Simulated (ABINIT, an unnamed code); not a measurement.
# AlPO4 (I-4): G0W0 with ABINIT, start to end, part 3 of 3

How does a plane-wave GW calculation on AlPO4 (I-4) run from the first input to the gap?

ABINIT 10.8.3; LDA and many-body steps on it, plane waves. Known limits of the many-body steps: not at the basis limit.

So far. Step 3 (Bands along the symmetry lines): The gap is 5.674 eV, as in the run before at this level. Step 4 (Empty states on the mesh, 4×4×4 mesh, 321 bands): On this mesh the gap is 5.674 eV.

## 5. Screening, 4×4×4 mesh, 293 bands, screening to 217.7 eV

The RPA dielectric matrix is built and inverted for each q.

This step: RPA screening on LDA, plane waves, norm-conserving pseudopotentials.

run.abi reads:

```
acell 3*1.0 Angstrom
rprim 
  -2.510356154100 2.510356154100 3.689080783300
  2.510356154100 -2.510356154100 3.689080783300
  2.510356154100 2.510356154100 -3.689080783300
ntypat 3
znucl 13 15 8
natom 6
typat 1 2 3 3 3 3
xred 
  0.000000000000 0.000000000000 0.000000000000
  0.750000000000 0.250000000000 0.500000000000
  0.961978630000 0.598111740000 0.824924340000
  0.862945710000 0.038021370000 0.636133110000
  0.773187400000 0.137054290000 0.175075660000
  0.401888260000 0.226812600000 0.363866890000
pp_dirpath "pseudos"
pseudos "Al.upf, P.upf, O.upf"
ecut 36
ngkpt 4 4 4
nshiftk 1
shiftk 0 0 0
kptopt 1
chksymbreak 0
istwfk *1
occopt 1
irdwfk 1
optdriver 3
nband 293
ecuteps 8
inclvkb 2
awtr 1
symchi 1
indata_prefix "in"
outdata_prefix "out"
tmpdata_prefix "tmp"
```

The run is started by

```bash
$ OMP_NUM_THREADS=1 mpirun -n 8 abinit run.abi > log
```

Numbers of over 12 decimals in the logs are rounded to 6 here.

Log:

```text
.Version 10.8.3 of ABINIT. v10.8.2 released Aug 2026.

 Symmetries : space group I-4 (# 82); Bravais tI (body-center tetrag.)
[... echo of the input left out ...]
== DATASET  1 ==================================================================
-   mpi_nproc: 8, omp_nthreads: 1 (-1 if OMP is not activated)

--- !DatasetInfo
iteration_state: {dtset: 1, }
dimensions: {natom: 6, nkpt: 14, mband: 293, nsppol: 1, nspinor: 1, nspden: 1, mpw: 6498, }
cutoff_energies: {ecut:  36.0, pawecutdg:  -1.0, }
electrons: {nelect:   3.20000000E+01, charge:   0.00000000E+00, occopt:   1.00000000E+00, tsmear:   1.00000000E-02, }

 SCREENING: Calculation of the susceptibility and dielectric matrices

 Based on a program developped by R.W. Godby, V. Olevano, G. Onida, and L. Reining.
 Incorporated in ABINIT by V. Olevano, G.-M. Rignanese, and M. Torrent.
.Using double precision arithmetic ; gwpc =  8

[... cell and pseudopotentials left out ...]
--------------------------------------------------------------------------------

 ==== K-mesh for the wavefunctions ====
 Number of points in the irreducible wedge :    14
[... list of points left out ...]
 Together with  4 symmetry operations and time-reversal symmetry
 yields    64 points in the full Brillouin Zone.

 ==== Q-mesh for the screening function ====
 Number of points in the irreducible wedge :    14
[... list of points left out ...]
 Together with  4 symmetry operations and time-reversal symmetry
 yields    64 points in the full Brillouin Zone.

 setmesh: FFT mesh size selected  =    45x   45x   45
          total number of points  =        91125

 vcoul_init : cutoff-mode = AUXILIARY_FUNCTION
 q-points for optical limit:   1
     1)      0.000010    0.000020    0.000030

- screening: taking advantage of time-reversal symmetry
- Maximum band index for partially occupied states nbvw = 16
- Remaining bands to be divided among processors   nbcw = 277
- Number of bands treated by each node ~34

 Number of electrons calculated from density =   32.0000; Expected =   32.0000
 average of density, n =  0.050992
 r_s =    1.6729
 omega_plasma =   21.7825 [eV]

 calculating chi0 at frequencies [eV] :
  1    0.000000E+00    0.000000E+00
  2    0.000000E+00    2.178251E+01

--------------------------------------------------------------------------------
  q-point number  1        q = ( 0.000000, 0.000000, 0.000000) [r.l.u.]
--------------------------------------------------------------------------------
[... chi0 elements left out ...]
 For q-point:  0.000010 0.000020 0.000030
  dielectric constant =   2.0660
  dielectric constant without local fields =   2.3007

  Average fulfillment of the sum rule on Im[epsilon] for q-point    1 :     79.89  [%]
[... wings left out ...]
  q-point number  2        q = ( 0.250000, 0.000000, 0.000000) [r.l.u.]
--------------------------------------------------------------------------------
[... chi0 elements left out ...]
  Average fulfillment of the sum rule on Im[epsilon] for q-point    2 :     85.86  [%]

 [... 12 further q-points ...]
```

Numbers from this step:

| Quantity | Value |
| --- | --- |
| ε∞ with local fields, on this mesh, along the program's q direction | 2.066 |
| the same without local fields | 2.301 |
| plasma frequency | 21.78 eV |
| plane waves in the screening matrix | 661 |

Local fields lower ε∞ by 10 %.

## 6. Self-energy, 4×4×4 mesh, 293 bands, screening to 217.7 eV

The self-energy is evaluated for the states that the input lists, and the levels follow from it, in one-shot runs by the linearised quasiparticle equation.

This step: G0W0 on LDA, plane waves, norm-conserving pseudopotentials.

Changes to run.abi since step 5:

```diff
@@ -27,8 +27,15 @@
 irdwfk 1
-optdriver 3
+optdriver 4
 nband 293
+gwcalctyp 0
+ecutsigx 36
+symsigma 1
+nkptgw 1
+kptgw 
+  0.0000000000 0.0000000000 0.0000000000
+bdgw 
+  15 18
 ecuteps 8
-inclvkb 2
-awtr 1
-symchi 1
+irdscr 1
+ppmodel 1
 indata_prefix "in"
```

Log:

```text
.Version 10.8.3 of ABINIT. v10.8.2 released Aug 2026.

 Symmetries : space group I-4 (# 82); Bravais tI (body-center tetrag.)
[... echo of the input left out ...]
== DATASET  1 ==================================================================
-   mpi_nproc: 8, omp_nthreads: 1 (-1 if OMP is not activated)

--- !DatasetInfo
iteration_state: {dtset: 1, }
dimensions: {natom: 6, nkpt: 14, mband: 293, nsppol: 1, nspinor: 1, nspden: 1, mpw: 6498, }
cutoff_energies: {ecut:  36.0, pawecutdg:  -1.0, }
electrons: {nelect:   3.20000000E+01, charge:   0.00000000E+00, occopt:   1.00000000E+00, tsmear:   1.00000000E-02, }

 SIGMA: Calculation of the GW corrections

 Based on a program developped by R.W. Godby, V. Olevano, G. Onida, and L. Reining.
 Incorporated in ABINIT by V. Olevano, G.-M. Rignanese, and M. Torrent.
.Using double precision arithmetic ; gwpc =  8

[... cell and pseudopotentials left out ...]
--------------------------------------------------------------------------------

 ==== K-mesh for the wavefunctions ====
 Number of points in the irreducible wedge :    14
[... list of points left out ...]
 Together with  4 symmetry operations and time-reversal symmetry
 yields    64 points in the full Brillouin Zone.

 ==== Q-mesh for screening function ====
 Number of points in the irreducible wedge :    14
[... list of points left out ...]
 Together with  4 symmetry operations and time-reversal symmetry
 yields    64 points in the full Brillouin Zone.

 vcoul_init : cutoff-mode = AUXILIARY_FUNCTION
 q-points for optical limit:   1
     1)      0.000010    0.000020    0.000030
 setmesh: FFT mesh size selected  =    72x   72x   72
          total number of points  =       373248

 Number of electrons calculated from density =   32.0000; Expected =   32.0000
 average of density, n =  0.050992
 r_s =    1.6729
 omega_plasma =   21.7825 [eV]

 === KS Band Gaps ===
  >>>> For spin  1
   Minimum direct gap =   5.6741 [eV], located at k-point      :   0.0000  0.0000  0.0000
   Fundamental gap    =   5.6741 [eV], Top of valence bands at :   0.0000  0.0000  0.0000
                                       Bottom of conduction at :   0.0000  0.0000  0.0000
 SIGMA fundamental parameters:
 PLASMON POLE MODEL  1
 number of plane-waves for SigmaX                 6447
 number of plane-waves for SigmaC and W            661
 number of plane-waves for wavefunctions          6447
 number of bands                                   293
 number of independent spin polarizations            1
 number of spinorial components                      1
 number of k-points in IBZ                          14
 number of q-points in IBZ                          14
 number of symmetry operations                       4
 number of k-points in BZ                           64
 number of q-points in BZ                           64
 number of frequencies for dSigma/dE                 9
 frequency step for dSigma/dE [eV]                0.25
 number of omega for Sigma on real axis              0
 max omega for Sigma on real axis  [eV]           0.00
 zcut for avoiding poles [eV]                     0.10

 EPSILON^-1 parameters (SCR file):
 dimension of the eps^-1 matrix on file            661
 dimension of the eps^-1 matrix used               661
 number of plane-waves for wavefunctions          6447
 number of bands                                   293
 number of q-points in IBZ                          14
 number of frequencies                               2
 number of real frequencies                          1
 number of imag frequencies                          1

 matrix elements of self-energy operator (all in [eV])

 Perturbative Calculation

--- !SelfEnergy_ee
iteration_state: {dtset: 1, }
kpoint     : [   0.000,    0.000,    0.000, ]
spin       : 1
KS_gap     :    5.674
QP_gap     :    8.992
Delta_QP_KS:    3.318
data: !SigmaeeData |
     Band     E0 <VxcDFT>   SigX SigC(E0)      Z dSigC/dE  Sig(E)    E-E0       E
       15  -1.274 -19.565 -25.568   3.630   0.812  -0.232 -21.491  -1.926  -3.201
       16  -1.274 -19.565 -25.568   3.630   0.812  -0.232 -21.491  -1.926  -3.201
       17   4.400  -9.390  -5.053  -2.753   0.879  -0.138  -7.999   1.392   5.792
       18   7.372 -10.449  -4.984  -3.393   0.867  -0.153  -8.652   1.797   9.169

== END DATASET(S) ==============================================================
================================================================================

 -outvars: echo values of variables after computation  --------
           etotal      0.0000000000E+00
            nband         293
             nkpt          14
          spgroup          82
 [... the other variables as echoed above ...]

 Calculation completed.
```

Numbers from this step:

- G0W0 gap on the points computed: 8.993 eV
- starting gap on the mesh: 5.674 eV
- k of the valence top: 0, 0, 0
- k of the conduction bottom: 0, 0, 0
- Z at the valence top: 0.812
- Z at the conduction bottom: 0.879
- least direct G0W0 gap on the computed points: 8.993 eV

The gap on the mesh goes from 5.67 eV to 8.99 eV, a correction of +3.32 eV.

Limits: finite bands, cutoff and mesh. v1 is the top filled band, c1 the lowest empty one. The levels before and after the correction (eV, zero at the valence-band top of each column):

```
           conduction bottom  valence top
Kohn-Sham               5.67         0.00
     G0W0               8.99         0.00
```

```
             level  energy (eV)
Kohn-Sham  Γ v2-v1        0.000
Kohn-Sham     Γ c1        5.674
Kohn-Sham     Γ c2        8.646
     G0W0  Γ v2-v1        0.000
     G0W0     Γ c1        8.993
     G0W0     Γ c2       12.370
```

## 8. Summary of results

| Property | Result |
| --- | --- |
| LDA gap | 5.67 eV, direct |
| G0W0 gap on the mesh | 8.99 eV |
| GW settings | 4×4×4 mesh, 293 bands, screening to 217.7 eV, Godby-Needs plasmon pole |
| known limits | not at the basis limit |

What this shows: G0W0 moves the gap on the mesh from 5.67 eV to 8.99 eV (+3.32 eV), with Z of 0.81 and 0.88 at the edges. Local fields lower the RPA ε∞ on this mesh from 2.30 to 2.07. Only 1 of the mesh's irreducible points was corrected, so a valley elsewhere could overtake. The dearest step here is «screening». Bands and cutoff are finite, so the gap is not at the basis limit. The miss can reach some tenths of an eV and take either sign; the mesh is an error of its own. In the G0W0 run levels were corrected at 1 k point alone, so a gap called «on the mesh» is the least over those, and an edge elsewhere would be missed.

[Paths, hosts, dates, memory and timing lines, banners, echoed tables and standing remarks are left out of the program output.]

[Logs are printed without paths, hosts, clocks, repeated set-up lines and the standing remarks that a program may print on its own settings, such as how far it seeks lower states.]

[Runs of the session that timed out or met a known fault of the program may be left out.]

[Hosts, paths, dates, database ids (printed as entryN), source tags and the programs' standing remarks are cut or masked in the printed files.]

[G0W0 gaps are taken among the corrected bands and points alone; a level outside them can change the order at an edge.]

[Where the unnamed code stands beside ABINIT at settings called matched, ABINIT's density can come from a denser mesh and the files from another edition; pairs whose starting gaps differed by over 0.03 eV were left out, so agreement reads better than it is.]
